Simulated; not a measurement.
## Si3N4 (P6_3/m): V_N, q = 0

Aim: the structure, spin and electronic states of V_N in Si3N4 (P6_3/m) with charge 0. The model is a cell of 126 host atoms with 1 N taken out.

Program: an electronic-structure code. Level of theory: plane-wave PAW DFT, PBEsol, PBE0 form with 0.1 exact exchange and PBE0 form with 0.2 exact exchange; relaxation and single points of a defect supercell. Results are calculated unless marked as measured.

### 1. The structure

The cell holds 125 atoms: 54 Si and 71 N. Its edges and angles: a = 13.206 Å, b = 13.206 Å, c = 8.731 Å, α = 90.0°, β = 90.0°, γ = 120.0°. It derives from Si3N4 (space group P6_3/m). Nearest the centre at fractional (0.576, 0.453, 0.583): Si59 at 1.74 Å, Si100 at 1.74 Å, Si56 at 1.74 Å, N62 at 2.78 Å, N81 at 2.82 Å, N122 at 2.82 Å, N74 at 2.82 Å, N115 at 2.82 Å.

Known beforehand: the electronic dielectric constant, (4.29, 4.29, 4.37), and the static one, (8.29, 8.29, 8.25), computed on the host (DFPT, PBEsol).

The cell's shortest repeat is 8.7 Å.

The total moment is held at 1 μB.

### 2. Relaxing the atoms, PBEsol

Each atom starts 0.04 Å or so off its site in a random direction: a symmetric start keeps its symmetry, and would miss off-centre moves and Jahn–Teller distortions. Forces are taken at one point at (¼, ¼, ¼). The electron count is odd, so at least one spin is unpaired; this run locks the moment at 1 μB.

q0_M1.relax/input.yaml

```yaml
crystal:
  lattice:
    - [11.43668372, 6.60297242, 0.0]
    - [-11.43668372, 6.60297242, 0.0]
    - [0.0, 0.0, 2.91025635]
  atoms:
    - { symbol: Si, position: [0.019501, 0.806555, 0.75] }
    - { symbol: Si, position: [0.352834, 0.473222, 0.75] }
    - { symbol: Si, position: [0.686167, 0.139889, 0.75] }
    - { symbol: Si, position: [0.212945, 0.019501, 0.25] }
    - { symbol: Si, position: [0.546278, 0.686167, 0.25] }
    - { symbol: Si, position: [0.879612, 0.352834, 0.25] }
    - { symbol: Si, position: [0.139889, 0.453722, 0.25] }
    - { symbol: Si, position: [0.473222, 0.120388, 0.25] }
    - { symbol: Si, position: [0.806555, 0.787055, 0.25] }
    - { symbol: Si, position: [0.193445, 0.212945, 0.75] }
    - { symbol: Si, position: [0.526778, 0.879612, 0.75] }
    - { symbol: Si, position: [0.860111, 0.546278, 0.75] }
    - { symbol: Si, position: [0.120388, 0.647166, 0.75] }
    - { symbol: Si, position: [0.453722, 0.313833, 0.75] }
    - { symbol: Si, position: [0.787055, 0.980499, 0.75] }
    - { symbol: Si, position: [0.313833, 0.860111, 0.25] }
    - { symbol: Si, position: [0.647166, 0.526778, 0.25] }
    - { symbol: Si, position: [0.980499, 0.193445, 0.25] }
    - { symbol: "N", position: [0.0, 0.666667, 0.75] }
    - { symbol: "N", position: [0.333333, 0.333333, 0.75] }
    - { symbol: "N", position: [0.666667, 0.0, 0.75] }
    - { symbol: "N", position: [0.0, 0.333333, 0.25] }
    - { symbol: "N", position: [0.333333, 0.0, 0.25] }
    - { symbol: "N", position: [0.666667, 0.666667, 0.25] }
    - { symbol: "N", position: [0.213458, 0.456533, 0.75] }
    - { symbol: "N", position: [0.546792, 0.123199, 0.75] }
    - { symbol: "N", position: [0.880125, 0.789866, 0.75] }
    - { symbol: "N", position: [0.090259, 0.880125, 0.25] }
    - { symbol: "N", position: [0.423592, 0.546792, 0.25] }
    - { symbol: "N", position: [0.756926, 0.213458, 0.25] }
    - { symbol: "N", position: [0.123199, 0.576408, 0.25] }
    - { symbol: "N", position: [0.456533, 0.243074, 0.25] }
    - { symbol: "N", position: [0.789866, 0.909741, 0.25] }
    - { symbol: "N", position: [0.210134, 0.090259, 0.75] }
    - { symbol: "N", position: [0.543467, 0.756926, 0.75] }
    - { symbol: "N", position: [0.876801, 0.423592, 0.75] }
    - { symbol: "N", position: [0.119875, 0.210134, 0.25] }
    - { symbol: "N", position: [0.453208, 0.876801, 0.25] }
    - { symbol: "N", position: [0.786542, 0.543467, 0.25] }
    - { symbol: "N", position: [0.243074, 0.786542, 0.75] }
    - { symbol: "N", position: [0.576408, 0.453208, 0.75] }
    - { symbol: "N", position: [0.909741, 0.119875, 0.75] }
  supercell: [1, 1, 3]
  defects: [{ vacancy: 82 }]
basis:
  ecutwfc: 420
  xc_grid: 2
hamiltonian:
  xc: pbesol
  pseudopotentials: { kind: paw, paw: { folder: soft_1 }, xc_functional: pbe }
kpoints:
  mp_grid: { grid: [1, 1, 1], shift: [0.25, 0.25, 0.25] }
magnetization:
  spin_polarized: true
  initial_magnetization: 1
  spin_locking: { lock_magnetization: hard }
scf:
  occupations: { method: fixed }
  max_iter: 80
output:
  forces: true
  charged_corrections:
    epsilon: [4.29, 4.29, 4.37]
    static_epsilon: [8.29, 8.29, 8.25]
    defect_position: [0.576408, 0.453209, 0.583333]
relax:
  f_tol: 0.015
  max_steps: 60
  random_displacement: { amplitude: 0.04, seed: 5891 }
checkpoint:
  write: "../q0_M1.relax.run"
  compress: false
  write_wavefunctions: true
  write_every: 100000
```

Started as:

```bash
$ dft run input.yaml --threads 32 --pin off --max-ram 84787MiB --backend cuda --events-out ev --progress --plain --runs-dir out --max-vram 78GiB
```

Numbers of over 12 decimals in the logs are rounded to 6 here.

Log:

```text
[... repeated set-up lines and file paths are left out, and long positions are rounded to six places ...]
Engine: dft, aarch64-unknown-linux-gnu
Pseudopotentials: kind: paw
Pseudopotential: Si, paw, valence charge 4, recommended cutoff 420 eV (normal), soft_1/Si.paw
Pseudopotential: N, paw, valence charge 5, recommended cutoff 420 eV (normal), soft_1/N.paw
Functional definition: PBEsol
  exchange = pbesol_x
  correlation = pbesol_c
[...]
Crystal: 125 atoms, lattice volume = 1318.627 Å³
Basis set: ecut = 420 eV, 25805 PW (Γ), exchange–correlation on 180×180×120 points (8 copies of the dense FFT grid, shifted against one another)
Bands: 411, of which v1, the nominal top of the filled ones, is band 286 counted from 1 (285 counted from 0)
Symmetry: 1 space group operations
k-points: 1
Non-local potential: Si, projectors of the file, l = 0: 2, l = 1: 2, l = 2: 1
Non-local potential: N, projectors of the file, l = 0: 2, l = 1: 2, l = 2: 1
PAW form: soft (Blöchl's): semilocal exchange-correlation on the pseudo side does not see the compensation charge
PAW frozen core: Si, regenerated for the run's functional, and the local potential with it (the file was generated under x = pbe(κ = 0.804, μ = 0.219515), c = pbe(β = 0.066725))
PAW frozen core: N, regenerated for the run's functional, and the local potential with it (the file was generated under x = pbe(κ = 0.804, μ = 0.219515), c = pbe(β = 0.066725))
PAW one-centre angular grid: Si, 110 points (default); XC on 64 Gauss nodes
PAW one-centre angular grid: N, 110 points (default); XC on 64 Gauss nodes
Initial density: superposition of atomic densities (chi_scale 0.1, normalization cell, long waves kept (reshape's long-wave potential 0.17 eV rms))
Starting moments: Σ|m| = 1 μB on 125 of 125 sites
Initial wavefunctions: pseudopotential atomic-orbital guess
[...]
Functional: x = pbesol(κ = 0.804, μ = 0.123457), c = pbesol(β = 0.046)
SCF iter   1: F=—  HF=-60670.913039 eV  |Δ(HF+E_count)|=         —  Δρ=7.35e-2 (↑7.31e-2 ↓7.35e-2)  dr2=2.98e2  dr2_m=1.02e-1  M=1.000 μB ∫|m|=1.023 μB  Hψ=3272
preconditioner: auto → Resta (q_TF=auto, 2.373 Å⁻¹)  ε∞=3.6  [insulator: Δε(μ)=0.117 eV  Ē_g=15.300 eV  n_scr=282 (ndim 8)  ℏωp=24.4 eV  f_vac=0.010  ε∞_Penn≈3.6]
spin=Collinear: Resta preconditioning applied to the charge; magnetization (m = ρ↑ − ρ↓) channel mixes plain (no charge-response kernel on spin).
SCF iter   2: F=—  HF=-60598.803148 eV  |Δ(HF+E_count)|=    7.21e1  Δρ=3.75e-2 (↑3.72e-2 ↓3.75e-2)  dr2=7.49e1  dr2_m=5.23e-2  M=1.000 μB ∫|m|=1.021 μB  Hψ=1414
[...]
SCF iter  14: F=-60576.928630 eV  HF=-60576.928630 eV  |Δ(HF+E_count)|=   7.41e-9  Δρ=1.96e-6 (↑1.96e-6 ↓4.47e-7)  dr2=8.21e-8  dr2_m=1.18e-8  M=1.000 μB ∫|m|=1.061 μB  Hψ=1315
SCF 1 converged in 14 iterations: F = -60576.928630 eV  dr2 = 8.21e-8
  greatest PAW one-centre occupation: 0.798 electrons in one spin orbital (limit 2), on the N atom at site 65 (counted from 0), in its partial waves of l = 0
relax step   1: F+E_penalty+E_count = -60576.92862995 eV  Δ(F+E_penalty+E_count) = +0.000e0 eV  max|allowed force component| = 2.410e0 eV/Å  Δτ_max = 0.0000 Å  (14 SCF iters, dr2 threshold 5.63e-6 eV, accepted)
[... the SCF cycles and remarks between the steps are left out from here to the last step ...]
relax step   2: F+E_penalty+E_count = -60579.05640135 eV  Δ(F+E_penalty+E_count) = -2.128e0 eV  max|allowed force component| = 1.544e0 eV/Å  Δτ_max = 0.0681 Å  (6 SCF iters, dr2 threshold 1.00e-4 eV, accepted)
relax step   3: F+E_penalty+E_count = -60580.19469256 eV  Δ(F+E_penalty+E_count) = -1.138e0 eV  max|allowed force component| = 1.168e0 eV/Å  Δτ_max = 0.1611 Å  (6 SCF iters, dr2 threshold 1.00e-4 eV, accepted)
relax step   4: F+E_penalty+E_count = -60580.37668716 eV  Δ(F+E_penalty+E_count) = -1.820e-1 eV  max|allowed force component| = 6.053e-1 eV/Å  Δτ_max = 0.1516 Å  (6 SCF iters, dr2 threshold 1.00e-4 eV, accepted)
relax step   5: F+E_penalty+E_count = -60580.11686749 eV  Δ(F+E_penalty+E_count) = +2.598e-1 eV  max|allowed force component| = 1.612e0 eV/Å  Δτ_max = 0.2000 Å  (6 SCF iters, dr2 threshold 9.84e-5 eV, rejected (line search))
relax step   6: F+E_penalty+E_count = -60580.44577368 eV  Δ(F+E_penalty+E_count) = -6.909e-2 eV  max|allowed force component| = 1.847e-1 eV/Å  Δτ_max = 0.0623 Å  (9 SCF iters, accepted)
relax step   7: F+E_penalty+E_count = -60580.45206861 eV  Δ(F+E_penalty+E_count) = -6.295e-3 eV  max|allowed force component| = 1.035e-1 eV/Å  Δτ_max = 0.0184 Å  (5 SCF iters, dr2 threshold 3.18e-6 eV, accepted)
relax step   8: F+E_penalty+E_count = -60580.45466701 eV  Δ(F+E_penalty+E_count) = -2.598e-3 eV  max|allowed force component| = 5.179e-2 eV/Å  Δτ_max = 0.0249 Å  (6 SCF iters, dr2 threshold 9.98e-7 eV, accepted)
relax step   9: F+E_penalty+E_count = -60580.41154483 eV  Δ(F+E_penalty+E_count) = +4.312e-2 eV  max|allowed force component| = 6.354e-1 eV/Å  Δτ_max = 0.0757 Å  (7 SCF iters, dr2 threshold 6.71e-7 eV, rejected (line search))
[...]
SCF iter   1: F=—  HF=-60580.469418 eV  |Δ(HF+E_count)|=         —  Δρ=1.45e-3 (↑1.45e-3 ↓1.26e-3)  dr2=6.43e-2  dr2_m=2.75e-3  M=1.000 μB ∫|m|=1.071 μB  Hψ=1590
[...]
SCF iter   2: F=—  HF=-60580.461327 eV  |Δ(HF+E_count)|=   8.09e-3  Δρ=1.06e-3 (↑1.06e-3 ↓9.21e-4)  dr2=3.18e-2  dr2_m=1.51e-3  M=1.000 μB ∫|m|=1.071 μB  Hψ=991
SCF iter   3: F=—  HF=-60580.454771 eV  |Δ(HF+E_count)|=   6.56e-3  Δρ=1.99e-4 (↑1.99e-4 ↓1.77e-4)  dr2=1.40e-3  dr2_m=3.99e-5  M=1.000 μB ∫|m|=1.070 μB  Hψ=1018
SCF iter   4: F=—  HF=-60580.455129 eV  |Δ(HF+E_count)|=   3.58e-4  Δρ=6.73e-5 (↑6.73e-5 ↓6.20e-5)  dr2=9.76e-5  dr2_m=5.01e-6  M=1.000 μB ∫|m|=1.070 μB  Hψ=1140
SCF iter   5: F=—  HF=-60580.455035 eV  |Δ(HF+E_count)|=   9.41e-5  Δρ=1.54e-5 (↑1.54e-5 ↓1.47e-5)  dr2=1.00e-5  dr2_m=4.27e-7  M=1.000 μB ∫|m|=1.070 μB  Hψ=1079
SCF iter   6: F=—  HF=-60580.455037 eV  |Δ(HF+E_count)|=   2.44e-6  Δρ=5.33e-6 (↑5.25e-6 ↓5.33e-6)  dr2=1.14e-6  dr2_m=1.53e-8  M=1.000 μB ∫|m|=1.070 μB  Hψ=1152
SCF iter   7: F=—  HF=-60580.455038 eV  |Δ(HF+E_count)|=   4.39e-7  Δρ=2.43e-6 (↑2.43e-6 ↓2.38e-6)  dr2=3.01e-7  dr2_m=1.96e-9  M=1.000 μB ∫|m|=1.070 μB  Hψ=1151
SCF iter   8: F=-60580.455038 eV  HF=-60580.455038 eV  |Δ(HF+E_count)|=   1.21e-7  Δρ=5.31e-7 (↑5.31e-7 ↓5.27e-7)  dr2=2.26e-8  dr2_m=1.46e-10  M=1.000 μB ∫|m|=1.070 μB  Hψ=2135
SCF 10 converged in 8 iterations: F = -60580.455038 eV  dr2 = 2.26e-8
relax step  10: F+E_penalty+E_count = -60580.45503784 eV  Δ(F+E_penalty+E_count) = -3.708e-4 eV  max|allowed force component| = 1.438e-2 eV/Å  Δτ_max = 0.0078 Å  (8 SCF iters, accepted)
[...]
NSCF: frozen V_eff on 1 k-points
the band table was solved once a step of the walk had ended and its energy, with any forces and stress, was formed, with the checks that follow a solve (5726 applications of the Hamiltonian). They found nothing against the state; [...]
SCF converged after 8 iterations
Stability checked in part: among states of this total moment the steps that led to this state did not find it unstable. No probe was made; neither looks for a lower state of another moment (fixed_total_moment; see scf.lower_state_search)
Magnetization: 1.0000 μB (286.0000 up, 285.0000 down)
Absolute magnetization: 1.0718 μB (∫|ρ↑−ρ↓|, with the PAW one-centre terms)
Spin contamination: 0.0029 ħ² per cell (⟨S²⟩ above its minimum at these occupations)
Per-site moments (μB) at R_I (Å): [(0.000103843, 0.714438), (2.0070195533700802e-5, 0.714608), (1.4648948992070828e-6, 0.714974), [... 6 left out ...]
Free energy (F): -60580.455038 eV
Harris-Foulkes:  -60580.455038 eV  (|F-HF|=3.21e-8)
Internal energy: -60580.455038 eV  (E = F + TS)
E sigma→0 (E₀):  -60580.455038 eV
Fermi energy:    9.564563 (↑ 9.564563, ↓ 7.829323) eV
--- Per-component energies (eV) ---
  E_band       = 460.033182
  E_kinetic    = 11805.700701
  E_local      = -18204.833629  (includes V_loc(G=0)·N_el)
  E_nonlocal   = 3635.467962
  E_hartree    = 6424.720153
  E_xc         = -7310.097416
  E_vxc        = -8050.298166  (∫ρ·V_xc dr)
  E_paw        = -35669.678247  (= ΣΔE_a)
  E_vpaw       = -1575.512624  (= ΣTr[D̂ρ^β])
  E_aug_tail   = 0.063564  (compensation charges beyond the density's cutoff)
  E_ewald      = -21265.497419
  E_core_change = 3.699294  (= ΣΔE_core)
  E_smearing   = -0.000000  (= −TS)
  E_closure    = -0.000000  (closes the sum)
  Σ components = -60580.455038   (vs F -60580.455038, Δ=0.00e0)
--- Forces (eV/Å), atoms counted from 1 ---
  atom   1  Si    -0.00103722    -0.00049547    -0.00205454
  atom   2  Si    -0.00366687     0.00504373    -0.00323784
  [... 4 atoms left out ...]
  [... 119 more lines of this table ...]
  max |Σ_I F_I| component: 1.46e-5 eV/Å
--- Band table (eV) ---
  k-point 0 ↑: bands = ["-9.8635", "-9.7137", "-9.6619", "-9.2329", "-9.1850", "-9.1312", "-9.0841", "-9.0379", "-8.8775", "-8.7826", [... rest cut ...]
  k-point 0 ↓: bands = ["-9.8600", "-9.7124", "-9.6527", "-9.2286", "-9.1822", "-9.1258", "-9.0832", "-9.0275", "-8.8736", "-8.7807", [... rest cut ...]
--- Relaxed structure (10 steps of the walk, 8 accepted, 0 SCFs on fresh bases) ---
  F+E_penalty+E_count = -60580.45503784 eV   max|allowed force component| = 1.438e-2 eV/Å
  atoms:
    - { symbol: Si, position: [0.019567, 0.806507, 0.248303] }
    - { symbol: Si, position: [0.353428, 0.473340, 0.250440] }
    [... 4 atoms left out ...]
  [... 119 more lines of this table ...]
```

It took 11 s on 1 × NVIDIA GB200 with 32 threads of Arm Neoverse V2, shared host; peak memory 1.9 GiB.

The steps of the relaxation:

| step | energy less that of the first step (eV) | largest force component (eV/Å) |
| --- | --- | --- |
| 1 | 0.0000 | 2.4099 |
| 2 | -2.1278 | 1.5441 |
| 3 | -3.2661 | 1.1678 |
| 4 | -3.4481 | 0.6053 |
| 5 | -3.1882 | 1.6119 |
| 6 | -3.5171 | 0.1847 |
| 7 | -3.5234 | 0.1035 |
| 8 | -3.5260 | 0.0518 |
| 9 | -3.4829 | 0.6354 |
| 10 | -3.5264 | 0.0144 |

Relaxation steps 5, 9 were tried and not accepted.

The atoms that moved most (Å, from the sites as typed, ahead of the random displacement):

| atom | dx | dy | dz | length |
| --- | --- | --- | --- | --- |
| Si100 | 0.001 | -0.197 | -0.093 | 0.218 |
| Si56 | -0.013 | 0.139 | 0.163 | 0.214 |
| N74 | 0.001 | 0.160 | 0.119 | 0.200 |
| N122 | -0.004 | -0.116 | -0.059 | 0.130 |
| N107 | 0.031 | -0.092 | -0.071 | 0.121 |
| N115 | 0.020 | -0.033 | 0.084 | 0.093 |
| Si14 | -0.003 | 0.050 | 0.071 | 0.086 |
| N32 | 0.001 | -0.004 | 0.081 | 0.081 |

The largest force component ends at 0.0144 eV/Å, within the tolerance of 0.015 eV/Å. The energy fell by 3.53 eV, counted from the randomly displaced start.

The atoms nearest to the centre after the run:

| atom | distance (Å) |
| --- | --- |
| Si100 | 1.558 |
| Si56 | 1.612 |
| Si59 | 1.782 |
| N74 | 2.634 |
| N122 | 2.702 |
| N62 | 2.726 |
| N107 | 2.733 |
| N81 | 2.845 |
| N115 | 2.895 |

### 3. Single point

This run also reports how far each state near the gap is spread, and the spin density at the nuclei.

q0_M1.a0/input.yaml

```yaml
crystal:
  checkpoint: "../q0_M1.relax.run"
  host: checkpoint
basis:
  ecutwfc: 420
  xc_grid: 2
hamiltonian:
  xc: pbesol
  pseudopotentials: { kind: paw, paw: { folder: soft_1 }, xc_functional: pbe }
kpoints:
  mp_grid: { grid: [1, 1, 1], shift: [0.25, 0.25, 0.25] }
magnetization:
  spin_polarized: true
  initial_magnetization: 1
  spin_locking: { lock_magnetization: hard }
scf:
  occupations: { method: fixed }
  max_iter: 80
output:
  forces: true
  charged_corrections:
    epsilon: [4.29, 4.29, 4.37]
    static_epsilon: [8.29, 8.29, 8.25]
    defect_position: [0.576408, 0.453209, 0.583333]
  eigenvalues: true
  eigenstates: { localisation: true }
  efg: {}
checkpoint:
  read: "../q0_M1.relax.run"
  write: "../q0_M1.a0.run"
  compress: false
  write_wavefunctions: false
  write_every: 100000
```

Log:

```text
[...]
crystal.checkpoint: the structure is that of <dir>, a `relax` run, at its step 10: its result, under pbesol at a charge of 0 e; 125 atoms read, 0 with a starting moment; crystal.structure_sha256 for this input is
[...]
device memory: the entry about to start is reckoned to put 9.4 GiB on a device that reports 166.3 GiB free (of which the cap on the GPU budget leaves the run 78.0 GiB)
GPU FFT provider: cuFFT
GPU libraries: cuBLAS 13.8.1, cuFFT 12.4.0, cuSOLVER 12.3.2
GPU matrix products: emulated (plane waves: as basis.precision tells), large ones in fixed point in workspaces of 1.00 GiB
Crystal: 125 atoms, lattice volume = 1318.627 Å³
Basis set: ecut = 420 eV, 25805 PW (Γ), exchange–correlation on 180×180×120 points (8 copies of the dense FFT grid, shifted against one another)
Bands: 411, of which v1, the nominal top of the filled ones, is band 286 counted from 1 (285 counted from 0)
Symmetry: 1 space group operations
[...]
k-points: 1
[...]
Stability of the state it starts from, as read at its close in the collinear treatment: not read negative (Ritz values of 1 − χ₀K, real part plus size of imaginary part, from 0.98 to 1.2, by its mixing steps under no symmetry); [...]
Starting moments: Σ|m| = 1 μB on 125 of 125 sites; this step starts from the density that it was given
[...]
GPU buffer pool allocated for 486000 grid points (all kernels)
GPU transforms: local potential and band sums: pruned to the plane-wave sphere, on 90×90×60
[...]
SCF iter   1: F=—  HF=-60580.455038 eV  |Δ(HF+E_count)|=         —  Δρ=5.32e-7 (↑5.32e-7 ↓5.27e-7)  dr2=2.26e-8  dr2_m=1.47e-10  M=1.000 μB ∫|m|=1.070 μB  Hψ=1920
[...]
SCF iter   2: F=-60580.455038 eV  HF=-60580.455038 eV  |Δ(HF+E_count)|=   1.11e-8  Δρ=3.91e-7 (↑3.91e-7 ↓3.89e-7)  dr2=1.44e-8  dr2_m=8.70e-11  M=1.000 μB ∫|m|=1.070 μB  Hψ=1259
SCF 1 converged in 2 iterations: F = -60580.455038 eV  dr2 = 1.44e-8
[...]
SCF converged after 2 iterations
[...]
Magnetization: 1.0000 μB (286.0000 up, 285.0000 down)
Absolute magnetization: 1.0718 μB (∫|ρ↑−ρ↓|, with the PAW one-centre terms)
[...]
Per-site moments (μB) at R_I (Å): [(0.000103845, 0.714438), (2.006882354685375e-5, 0.714608), (1.4653012616893273e-6, 0.714974), [... 6 left out ...]
Free energy (F): -60580.455038 eV
[...]
Internal energy: -60580.455038 eV  (E = F + TS)
E sigma→0 (E₀):  -60580.455038 eV
Fermi energy:    9.564562 (↑ 9.564562, ↓ 7.829320) eV
[...]
--- Forces (eV/Å), atoms counted from 1 ---
  atom   1  Si    -0.00103737    -0.00049941    -0.00205315
  atom   2  Si    -0.00366517     0.00504321    -0.00323867
  [... 4 atoms left out ...]
  [... 119 more lines of this table ...]
  max |Σ_I F_I| component: 1.53e-5 eV/Å
--- PAW observables at the nuclei: V_zz in 10²¹ V/m², potentials from the cell's mean, atoms counted from 1 ---
  [...]
--- Band table (eV) ---
[...]
```

Run time: 4.1 s. Hardware: 1 × NVIDIA GB200 with 32 threads; peak memory 1.9 GiB; 59 s of CPU time.

From eigenstates.tsv, first k-point; energies on the run's zero. The participation number counts the atoms that a state is spread over, of 125; bands count from 0.

| spin | band | energy (eV) | occupation | participation | largest share on | share |
| --- | --- | --- | --- | --- | --- | --- |
| down | 279 | 7.533 | 1.00 | 40.5 | N24 | 0.10 |
| down | 280 | 7.561 | 1.00 | 63.4 | N64 | 0.03 |
| down | 281 | 7.693 | 1.00 | 29.2 | N103 | 0.08 |
| down | 282 | 7.710 | 1.00 | 29.3 | N61 | 0.06 |
| down | 283 | 7.767 | 1.00 | 74.0 | N104 | 0.03 |
| down | 284 | 7.829 | 1.00 | 56.8 | N65 | 0.04 |
| down | 285 | 10.336 | 0.00 | 6.9 | Si59 | 0.31 |
| down | 286 | 11.392 | 0.00 | 8.9 | Si100 | 0.21 |
| down | 287 | 12.064 | 0.00 | 16.3 | Si56 | 0.17 |
| down | 288 | 12.609 | 0.00 | 97.2 | Si46 | 0.02 |
| down | 289 | 12.679 | 0.00 | 103.3 | Si52 | 0.02 |
| up | 280 | 7.555 | 1.00 | 61.1 | N64 | 0.03 |
| up | 281 | 7.676 | 1.00 | 28.8 | N103 | 0.09 |
| up | 282 | 7.708 | 1.00 | 28.4 | N105 | 0.06 |
| up | 283 | 7.761 | 1.00 | 75.2 | N104 | 0.02 |
| up | 284 | 7.822 | 1.00 | 55.2 | N65 | 0.04 |
| up | 285 | 9.565 | 1.00 | 7.1 | Si59 | 0.30 |
| up | 286 | 11.198 | 0.00 | 9.0 | Si100 | 0.21 |
| up | 287 | 11.915 | 0.00 | 14.3 | Si56 | 0.18 |
| up | 288 | 12.602 | 0.00 | 99.2 | Si57 | 0.02 |
| up | 289 | 12.664 | 0.00 | 105.0 | Si52 | 0.02 |
| up | 290 | 12.699 | 0.00 | 97.6 | Si86 | 0.02 |

Under PBEsol at one point at (¼, ¼, ¼), the highest filled state is spin up, spread over 7 of 125 atoms, and the lowest empty one, 0.77 eV above it, is spin down, spread over 7 of 125 atoms.

The largest moments in the atoms' spheres: Si59 0.09, N66 0.04, N115 0.04, N81 0.03, N124 0.03, N41 0.03 μB.

Contact couplings A = (2/3) μ0 ge μB gN μN ρs / (2S h), for each element's most abundant magnetic isotope:

| atom | isotope | distance from the centre (Å) | contact spin density (e/Å³) | A (MHz) |
| --- | --- | --- | --- | --- |
| Si59 | 29Si | 1.78 | 5.02 | -661.1 |
| Si56 | 29Si | 1.61 | 1.28 | -167.9 |
| Si100 | 29Si | 1.56 | 0.678 | -89.3 |
| Si17 | 29Si | 4.45 | 0.340 | -44.8 |
| Si12 | 29Si | 4.43 | 0.179 | -23.6 |
| N124 | 14N | 2.94 | 0.413 | 19.8 |
| N81 | 14N | 2.84 | 0.339 | 16.2 |
| N115 | 14N | 2.89 | 0.310 | 14.8 |
| N41 | 14N | 2.93 | 0.307 | 14.7 |
| N66 | 14N | 2.92 | 0.254 | 12.2 |

(Continued in part 2 of 2.)

[Logs are printed without paths, hosts, clocks, repeated set-up lines and the standing remarks that a program may print on its own settings, such as how far it seeks lower states.]

[Hosts, paths, dates, database ids (printed as entryN), source tags and the programs' standing remarks are cut or masked in the printed files.]

[A defect's name tells the site on which it was built; relaxed atoms can leave that site.]

[For some hosts the program warned that the k-mesh of the response run may be too coarse for force constants and the static dielectric constant; such warnings are not shown here.]
